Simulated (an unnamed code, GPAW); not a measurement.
## Accuracy in the optics of Te2Pt (model structure)

Settings are changed, step by step, from a base run on Te2Pt (model structure). The structure is a model built here, which may or may not match a known phase. The cell is first relaxed with the unnamed code.

Main program and level: GPAW 26.7.0; DFT, PBE, plane-wave PAW (GPAW data sets), scalar-relativistic, RPA, optical limit.

## Step 1: Starting point

The cell holds 3 atoms: 1 Pt and 2 Te. Cell: a = 4.010 Å, b = 4.010 Å, c = 28.893 Å, α = 90.0°, β = 90.0°, γ = 120.0°. All Pd replaced by Pt in a single layer of Te2Pd. Vacuum lies along c. The height across the vacuum is the one that the program set for its solve, not the one typed.

## Step 2: Relaxation

The structure was built or cut out here, so it is relaxed before any spectrum is computed.

This step: DFT, PBE, plane-wave PAW, default files, scalar-relativistic, relaxation (unnamed code).

input.yaml reads:

```yaml
crystal:
  lattice:
    - [4.0102384325, 2.9e-09, 0.0]
    - [-2.0051192188, 3.4729683564, 0.0]
    - [0.0, 0.0, 18.5631]
  atoms:
    - { symbol: Pt, position: [0.3333333333, 0.6666666667, 0.5] }
    - { symbol: Te, position: [0.0, 0.0, 0.56858834] }
    - { symbol: Te, position: [0.6666666667, 0.3333333333, 0.43141166] }
  periodic: [true, true, false]
kpoints:
  mp_grid: { grid: [7, 7, 1] }
scf:
  occupations: { method: fermi_dirac, width: 0.05 }
hamiltonian:
  xc: pbe
output:
  forces: true
  stress: true
  write_density: true
  write_potential: true
  elf: true
  volumetric_format: npy
relax:
  f_tol: 0.02
  max_steps: 50
  cell: {}
```

On the command line:

```
dft run input.yaml --threads 1 --pin off --max-ram 4096MiB --backend cpu --events-out ev --progress --plain --runs-dir out
```

Numbers of over 12 decimals in the logs are rounded to 6 here.

Output:

```text
[...]
F+E_penalty+E_count = -26484.02192457 eV   max|allowed force component| = 4.313e-3 eV/Å   (the final SCF, on the basis selected at the relaxed cell)
  cell:  # Å, volume = 405.3961 Å³
    - [4.025124, 2.9330906073836462e-9, 0]
    - [-2.012562, 3.485860, 0]
    - [0, 0, 28.892849]
  atoms:
    - { symbol: Pt, position: [0.333333, 0.666667, 0.321240] }
    - { symbol: Te, position: [2.7342098442302216e-18, 1.224976526399656e-18, 0.369286] }
    - { symbol: Te, position: [0.666667, 0.333333, 0.273195] }
[key lines of the parts left out:]
SCF converged after 6 iterations
Free energy (F): -26484.021925 eV
Fermi energy:    -4.376891 eV
P = ½ c Tr σ = -0.0234 N/m
```

Run time: 32 s. Hardware: 1 thread of Arm Neoverse V1, shared host; peak memory 0.55 GiB.

With the open boundary the program solves in a cell lengthened to 28.9 Å along the normal; volumes below are of that cell.

Step by step:

```csv
step,energy less that of the first step (eV),largest force component (eV/Å),volume (Å³)
1,0.0000,1.4455,402.40
2,-0.1026,0.7995,407.13
3,-0.1721,0.0333,406.11
4,-0.1723,0.0043,405.40
5*,-0.1725,0.0043,405.40
```

Relaxation steps marked * repeat the geometry before them on a plane-wave basis chosen anew for their cell, so energy and pressure can jump there.

The run keeps the 12 symmetry operations that it works with, so distortions that break them were not tested.

```csv
cell as run,before,after,change
a (Å),4.010,4.025,+0.4 %
b (Å),4.010,4.025,+0.4 %
```

The atoms that moved most (Å, along periodic axes as changes of fractional coordinates times the final cell, across vacuum about the mean position):

```csv
atom,dx,dy,dz,length
Te2,0.000,0.000,0.115,0.115
Te3,0.000,0.000,-0.115,0.115
```

The relaxed structure:

```xyz
3
Lattice="4.0251 0.0000 0.0000 -2.0126 3.4859 0.0000 0.0000 0.0000 28.8928" Properties=species:S:1:pos:R:3
Pt    0.0000    2.3239    9.2816
Te    0.0000    0.0000   10.6697
Te    2.0126    1.1620    7.8934
```

The relaxation ends with a largest force component of 0.0043 eV/Å.

## Step 3: Ground state

First the ground state: is it a metal or has it a gap?

This step: DFT, PBE, plane-wave PAW (GPAW data sets), scalar-relativistic, ground state (GPAW 26.7.0).

The cell differs from the one that the last finished run ended in (c 28.893 → 18.563 Å).

gs.py reads:

```python
from ase import Atoms
from ase.dft.bandgap import bandgap
from gpaw import GPAW, PW, FermiDirac

atoms = Atoms(['Pt', 'Te', 'Te'],
              cell=[[4.025124031062, 0.000000002922, 0.000000000000],
                    [-2.012562018062, 3.485859662822, 0.000000000000],
                    [0.000000000000, 0.000000000000, 18.563100000000]],
              scaled_positions=[[0.333333333333, 0.666666666667, 0.500000000000],
                                [0.000000000000, 0.000000000000, 0.574781169400],
                                [0.666666666667, 0.333333333333, 0.425218830600]],
              pbc=[True, True, False])
atoms.calc = GPAW(mode=PW(500), xc='PBE', kpts={'size': (7, 7, 1), 'gamma': True},
                  occupations=FermiDirac(0.05), maxiter=150, txt='gs.txt')
print('energy (eV)', atoms.get_potential_energy())
print('Fermi level (eV)', atoms.calc.get_fermi_level())
print('valence electrons', atoms.calc.get_number_of_electrons())
print('gap (eV)', bandgap(atoms.calc, output=None)[0])
print('direct gap (eV)', bandgap(atoms.calc, direct=True, output=None)[0])
atoms.calc.write('gs.gpw')
```

On the command line:

```
OMP_NUM_THREADS=1 python gs.py
```

Output:

```text
__  _  _
 | _ |_)|_||  |
 |__||  | ||/\| - 26.7.0

Versions:
  Python: 3.12.14
  ASE:    3.29.0
  Numpy:  2.5.5
  Scipy:  1.18.1
  Libxc:  7.0.0

Input parameters:
  mode=PW(ecut=500.0),
  kpts=MonkhorstPack(size=(7, 7, 1), gamma=True),
  maxiter=150,
  occupations=Occupations(name='fermi-dirac', width=0.05, fixmagmom=False),
  xc=XC(name='PBE')

Diagonalizing LCAO Hamiltonian
Converting LCAO to pw mode

       TePt

[...]
|         18 |         3.571 |     0.000 |
|         19 |         3.767 |     0.000 |

Gap: 0.856 eV
Transition (v -> c):
  (s=0, k=0, n=13, [0.00, 0.00, 0.00]) -> (s=0, k=6, n=14, [0.43, 0.29, 0.00])
Direct/indirect transitions are different
Direct gap: 1.370 eV
Transition at: (s=0, k=2, n=13, [0.29, -0.14, 0.00])
vacuum-level: 3.649  # V

--- standard output ---
energy (eV) -13.952357
Fermi level (eV) -0.750798
valence electrons 28.0
gap (eV) 0.855640
direct gap (eV) 1.369620
[key lines of the parts left out:]
Converged in 15 steps
Free energy:     -13.952373
dipole moment: (-7.682730, -15.375734, -0.000523)  # |e|*Ang
```

This step gave:

| Quantity | Value |
| --- | --- |
| energy | -13.95 eV |
| Fermi energy | -0.7508 eV |
| gap on the k-mesh | 0.8556 eV |
| direct gap on the mesh | 1.370 eV |
| electrons | 28 |

There is a gap, 0.86 eV on this mesh (points off the mesh can give less), so no carriers' term is needed.

## Step 4: Bands for the response

The response needs many more empty bands than the density does.

This step: DFT, PBE, plane-wave PAW (GPAW data sets), scalar-relativistic, bands at fixed density (GPAW 26.7.0).

nscf.py reads:

```python
from ase.dft.bandgap import bandgap
from gpaw import GPAW, FermiDirac

calc = GPAW('gs.gpw').fixed_density(kpts={'size': (18, 18, 1), 'gamma': True}, nbands=61, convergence={'bands': 55},
                                    occupations=FermiDirac(0.001), txt='nscf.txt')
print('gap (eV)', bandgap(calc, output=None)[0])
print('direct gap (eV)', bandgap(calc, direct=True, output=None)[0])
print('top band over the Fermi level (eV)', min(calc.get_eigenvalues(kpt=k)[54] for k in range(len(calc.get_ibz_k_points()))) - calc.get_fermi_level())
calc.write('full.gpw', mode='all')
```

On the command line:

```
OMP_NUM_THREADS=1 python nscf.py
```

Output:

```text
Diagonalizing LCAO Hamiltonian
Converting LCAO to pw mode
convergence criteria:
- Maximum integral of absolute [eigenst]ate change: 4e-08 eV^2 / valence electron
maximum number of iterations: 150

SCF iterations
|iter     |      energy | eigst |  dens |
|iter:   1||             | +3.58 |       |
|iter:   2||             | +2.13 |       |
|iter:   3||             | +1.17 |       |
[...]
|iter:  14||             | -6.93 |       |
|iter:  15||             | -7.37 |       |
|iter:  16||             | -7.71c|       |
SCF steps: 16
  __  _  _
 | _ |_)|_||  |
 |__||  | ||/\| - 26.7.0

Versions:
  Python: 3.12.14
  ASE:    3.29.0
  Numpy:  2.5.5
  Scipy:  1.18.1
  Libxc:  7.0.0

Input parameters:
  mode=PW(ecut=500.0),
  convergence={'bands': 55},
  gpts=array([21, 21, 96]),
  kpts=MonkhorstPack(size=(18, 18, 1), gamma=True),
  maxiter=150,
  nbands=61,
  occupations=Occupations(name='fermi-dirac', width=0.001, fixmagmom=False),
  parallel={},
  xc=XC(name='PBE')

--- standard output ---
gap (eV) 0.736463
direct gap (eV) 1.022294
top band over the Fermi level (eV) 16.866177
```

Read-outs, printed or worked out from the files:

| Item | Value |
| --- | --- |
| gap on the k-mesh | 0.7365 eV |
| direct gap on the mesh | 1.022 eV |

## Step 5: Dielectric function, RPA

Local fields let the induced charge screen the field inside the cell, which as a rule lowers ε, most along directions where the density is uneven.

This step: DFT, PBE, plane-wave PAW (GPAW data sets), scalar-relativistic, RPA, optical limit (GPAW 26.7.0).

df.py reads:

```python
from gpaw.response.df import DielectricFunction

df = DielectricFunction('full.gpw', frequencies={'type': 'nonlinear', 'domega0': 0.03, 'omega2': 8},
                        ecut=30,
                        eta=0.1,
                        nbands=55,
                        truncation='2D',
                        txt='df.txt')
for direction in ['x', 'z']:
    df.get_polarizability(xc='RPA', direction=direction, filename=f'df_{direction}.csv')
```

On the command line:

```
OMP_NUM_THREADS=1 python df.py
```

Output:

```text
Using integrator: PointIntegrator
NonLinearFrequencyDescriptor(from 0.000 to 72.254 eV, 509 points)
Nonperiodic BCs:  [False False  True]
Using integrator: PointIntegrator
NonLinearFrequencyDescriptor(from 0.000 to 72.254 eV, 509 points)
Nonperiodic BCs:  [False False  True]

Calculating chi0 body with:
    Ground state adapter containing:
    Number of spins: 1
    Number of kpoints: 324
    Number of irreducible kpoints: 37
    Number of completely occupied states: 14
    Number of partially occupied states: 14

    Linear response parametrization:
    q_c: [0.0, 0.0, 0.0]
[...]
Calculating chi0 optical extensions with:
    Ground state adapter containing:
    Number of spins: 1
    Number of kpoints: 324
    Number of irreducible kpoints: 37
    Number of completely occupied states: 14
    Number of partially occupied states: 14

    Linear response parametrization:
    Number of frequency points: 509
    Planewave cutoff: 30.0
    Number of bands: 55
    Number of planewaves: 95
    Broadening (eta): 0.1
Integrating chi0 head and wings.

Symmetries of q_c:
    Direct symmetries (Uq -> q): 6
    Indirect symmetries (TUq -> q): 6
In total 12 allowed symmetries.

37 groups of equivalent kpoints. 88.580247% reduction.

Integral kind: spectral function wings
```

Numbers from this step:

```
static polarisability along x : 10.87 Å
```

The absorbance of the free sheet, E ∥ x has structure finer than the step of the table below, so its rows give means over 0.5 eV, whole bins alone (the curve runs from 0 to 15.0 eV). Peaks (eV: height): 1.45: 12.7, 2.28: 10.5, 3.47: 10.5, 5.17: 16.6, 9.96: 8.59.

Sum at mesh points, not converged in k; values under the direct gap are tails of Lorentzian lines. The absorbance of the free sheet, E ∥ x by photon energy; means over each step:

photon energy (eV), absorbance of the free sheet, E ∥ x (%) and a bar:
```
      0.5        0.2 
      1.0        4.9 ##########
      1.5       11.4 #######################
      2.0        9.5 ###################
      2.5       10.0 ####################
      3.0        8.4 #################
      3.5        8.5 #################
      4.0        5.7 ###########
      4.5        9.1 ###################
      5.0       14.2 #############################
      5.5       14.5 ##############################
      6.0       12.0 #########################
      6.5        7.6 ###############
      7.0        6.0 ############
      7.5        4.6 #########
      8.0        4.6 #########
      8.5        6.0 ############
      9.0        6.5 #############
      9.5        6.9 ##############
     10.0        8.2 #################
     10.5        7.2 ###############
     11.0        7.0 ##############
     11.5        5.8 ############
     12.0        5.3 ###########
     12.5        4.8 #########
     13.0        5.0 ##########
     13.5        5.5 ###########
     14.0        4.9 ##########
     14.5        4.5 #########
```

## Step 6: Scissors of 0.5 eV

The gap is opened by hand; the transitions move up and the static response falls.

df.py, as its differences from that of step 5:

```diff
@@ -7,4 +7,5 @@
                         truncation='2D',
+                        eshift=0.5,
                         txt='df.txt')
-for direction in ['x', 'z']:
+for direction in ['x']:
     df.get_polarizability(xc='RPA', direction=direction, filename=f'df_{direction}.csv')
```

On the command line:

```
OMP_NUM_THREADS=1 python df.py
```

Output:

```text
Using integrator: PointIntegrator
NonLinearFrequencyDescriptor(from 0.000 to 72.254 eV, 509 points)
Nonperiodic BCs:  [False False  True]
Using integrator: PointIntegrator
NonLinearFrequencyDescriptor(from 0.000 to 72.254 eV, 509 points)
Nonperiodic BCs:  [False False  True]

Calculating chi0 body with:
    Ground state adapter containing:
    Number of spins: 1
    Number of kpoints: 324
    Number of irreducible kpoints: 37
    Number of completely occupied states: 14
    Number of partially occupied states: 14

    Linear response parametrization:
    q_c: [0.0, 0.0, 0.0]
[...]
Calculating chi0 optical extensions with:
    Ground state adapter containing:
    Number of spins: 1
    Number of kpoints: 324
    Number of irreducible kpoints: 37
    Number of completely occupied states: 14
    Number of partially occupied states: 14

    Linear response parametrization:
    Number of frequency points: 509
    Planewave cutoff: 30.0
    Number of bands: 55
    Number of planewaves: 95
    Broadening (eta): 0.1
Integrating chi0 head and wings.

Symmetries of q_c:
    Direct symmetries (Uq -> q): 6
    Indirect symmetries (TUq -> q): 6
In total 12 allowed symmetries.

37 groups of equivalent kpoints. 88.580247% reduction.

Integral kind: spectral function wings
```

Numbers from this step:

| Quantity | Value |
| --- | --- |
| static polarisability along x | 8.635 Å |
| strongest absorbance peak | 5.683 eV |
| peak absorbance | 17.96 % |

The absorbance of the free sheet has structure finer than the step of the table below, so its rows give means over 0.5 eV, whole bins alone (the curve runs from 0 to 15.0 eV). Peaks (eV: height): base run 1.45: 12.7, 2.28: 10.5, 3.47: 10.5, 5.17: 16.6, 9.96: 8.59; scissors of 0.5 eV 1.95: 16.4, 2.78: 12.6, 3.94: 12.0, 5.66: 17.9, 10.52: 9.02.

The runs together. Table of absorbance of the free sheet by photon energy; means over each step:

```csv
photon energy (eV),base run (%),scissors of 0.5 eV (%)
0.5,0.239,0.0708
1.0,4.91,0.507
1.5,11.4,6.99
2.0,9.47,14.7
2.5,9.95,11.7
3.0,8.38,11.8
3.5,8.50,9.76
4.0,5.67,9.70
4.5,9.11,6.40
5.0,14.2,10.1
5.5,14.5,15.4
6.0,12.0,15.7
6.5,7.61,12.9
7.0,5.95,8.18
7.5,4.58,6.38
8.0,4.61,4.90
8.5,6.01,4.91
9.0,6.47,6.37
9.5,6.94,6.82
10.0,8.19,7.32
10.5,7.22,8.60
11.0,7.01,7.57
11.5,5.76,7.32
12.0,5.31,6.03
12.5,4.76,5.55
13.0,5.00,4.97
13.5,5.50,5.22
14.0,4.87,5.73
14.5,4.50,5.08
```

The static polarisability goes from 10.9 to 8.64 Å.

(Part 1 of 2 ends here.)

[Machine, clock and banner lines and Python warnings are left out of the logs.]

[Logs are printed without paths, hosts, clocks, repeated set-up lines and the standing remarks that a program may print on its own settings, such as how far it seeks lower states.]

[Hosts, paths, dates, database ids (printed as entryN), source tags and the programs' standing remarks are cut or masked in the printed files.]
